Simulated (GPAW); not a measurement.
The Cu K edge of atom 1 in MgCu2S2 (R3m), with 3 S at 2.24 Å (trigonal planar, site symmetry 3m), was computed in 2 ways: excited-electron core hole (neutral cell) and no core hole. Program and functional: GPAW, RPBE, Gaussian full width 1.55 eV up to 4 eV, rising linearly to 3.5 eV at 25 eV; cells of 5 and 15 atoms (the run without a hole in the smaller).

Each run is counted from its own lowest empty level or Fermi level and scaled to a mean of 1 over its first 20 eV.

| E (eV) | run 1 | run 2 |
| --- | --- | --- |
| -2.0 | 0.00 | 0.00 |
| -1.5 | 0.00 | 0.01 |
| -1.0 | 0.00 | 0.04 |
| -0.5 | 0.02 | 0.15 |
| 0.0 | 0.07 | 0.36 |
| 0.5 | 0.18 | 0.59 |
| 1.0 | 0.33 | 0.74 |
| 1.5 | 0.49 | 0.79 |
| 2.0 | 0.62 | 0.79 |
| 2.5 | 0.69 | 0.77 |
| 3.0 | 0.70 | 0.80 |
| 3.5 | 0.67 | 0.93 |
| 4.0 | 0.66 | 1.05 |
| 4.5 | 0.78 | 1.02 |
| 5.0 | 0.95 | 0.92 |
| 5.5 | 0.98 | 0.82 |
| 6.0 | 0.89 | 0.79 |
| 6.5 | 0.81 | 0.92 |
| 7.0 | 0.80 | 1.13 |
| 7.5 | 0.85 | 1.30 |
| 8.0 | 0.98 | 1.35 |
| 8.5 | 1.20 | 1.32 |
| 9.0 | 1.43 | 1.26 |
| 9.5 | 1.57 | 1.19 |
| 10.0 | 1.54 | 1.13 |
| 10.5 | 1.35 | 1.11 |
| 11.0 | 1.14 | 1.10 |
| 11.5 | 1.03 | 1.08 |
| 12.0 | 1.04 | 1.04 |
| 12.5 | 1.13 | 1.01 |
| 13.0 | 1.22 | 0.99 |
| 13.5 | 1.28 | 1.00 |
| 14.0 | 1.29 | 1.01 |
| 14.5 | 1.25 | 0.99 |
| 15.0 | 1.20 | 0.97 |
| 15.5 | 1.14 | 0.96 |
| 16.0 | 1.09 | 0.98 |
| 16.5 | 1.05 | 1.00 |
| 17.0 | 1.04 | 1.03 |
| 17.5 | 1.07 | 1.04 |
| 18.0 | 1.11 | 1.04 |
| 18.5 | 1.17 | 1.05 |
| 19.0 | 1.22 | 1.06 |
| 19.5 | 1.26 | 1.07 |
| 20.0 | 1.28 | 1.08 |
| 20.5 | 1.28 | 1.08 |
| 21.0 | 1.26 | 1.06 |
| 21.5 | 1.23 | 1.03 |
| 22.0 | 1.20 | 1.00 |
| 22.5 | 1.17 | 0.98 |
| 23.0 | 1.14 | 0.96 |
| 23.5 | 1.12 | 0.94 |
| 24.0 | 1.10 | 0.93 |
| 24.5 | 1.09 | 0.94 |
| 25.0 | 1.08 | 0.97 |
| 25.5 | 1.07 | 1.01 |
| 26.0 | 1.09 | 1.07 |
| 26.5 | 1.12 | 1.13 |
| 27.0 | 1.18 | 1.19 |
| 27.5 | 1.25 | 1.22 |
| 28.0 | 1.33 | 1.24 |
| 28.5 | 1.41 | 1.23 |
| 29.0 | 1.45 | 1.20 |
| 29.5 | 1.47 | 1.16 |
| 30.0 | 1.45 | 1.12 |

**Question.** Which run is which?

Run 1: no core hole (area from −2 to 6 eV 3.8, main maxima 2.8 eV (0.71), 9.6 eV (1.58), 13.8 eV (1.29), 20.2 eV (1.28) and 29.4 eV (1.47)). Run 2: excited-electron core hole (neutral cell) (area from −2 to 6 eV 5.1, main maxima 1.6 eV (0.80), 4.2 eV (1.05), 8.0 eV (1.35), 20.0 eV (1.08) and 28.0 eV (1.24)). With each curve scaled to its own mean, the area from −2 to 6 eV with the hole is 5.1 against 3.8, and the centre of weight from −1 to 20 eV moves by -0.9 eV: the hole pulls the absorber's empty states down.

Wall times of the underlying runs (GPAW, RPBE, MgCu2S2, cutoff 430 eV), all on 4 MPI ranks of Intel Xeon Platinum 8375C at 2.90GHz (Ice Lake), shared host:

| run | atoms | k-mesh | spectrum's k-mesh | empty bands | core hole | wall time |
| --- | --- | --- | --- | --- | --- | --- |
| SCF | 5 | 8×8×8 | – | – | – | 92 s |
| core-level spectrum | 5 | 10×10×10 | 5×5×5 | 56 | – | 6.1 min |
| core-level spectrum | 15 | 3×3×3 | 3×3×3 | 160 | XCH | 2 min |

[Hosts, paths, dates, database ids (printed as entryN), source tags and the programs' standing remarks are cut or masked in the printed files.]

[Lists of maxima count a maximum above −3 eV only where it reaches 4 % of the highest in the window and stands out from its surroundings by 2 % of it (1.5 % where it reaches 55 %); shoulders and weaker maxima are passed over, and of the rest the first, up to two pre-edge ones and the few strongest are named.]
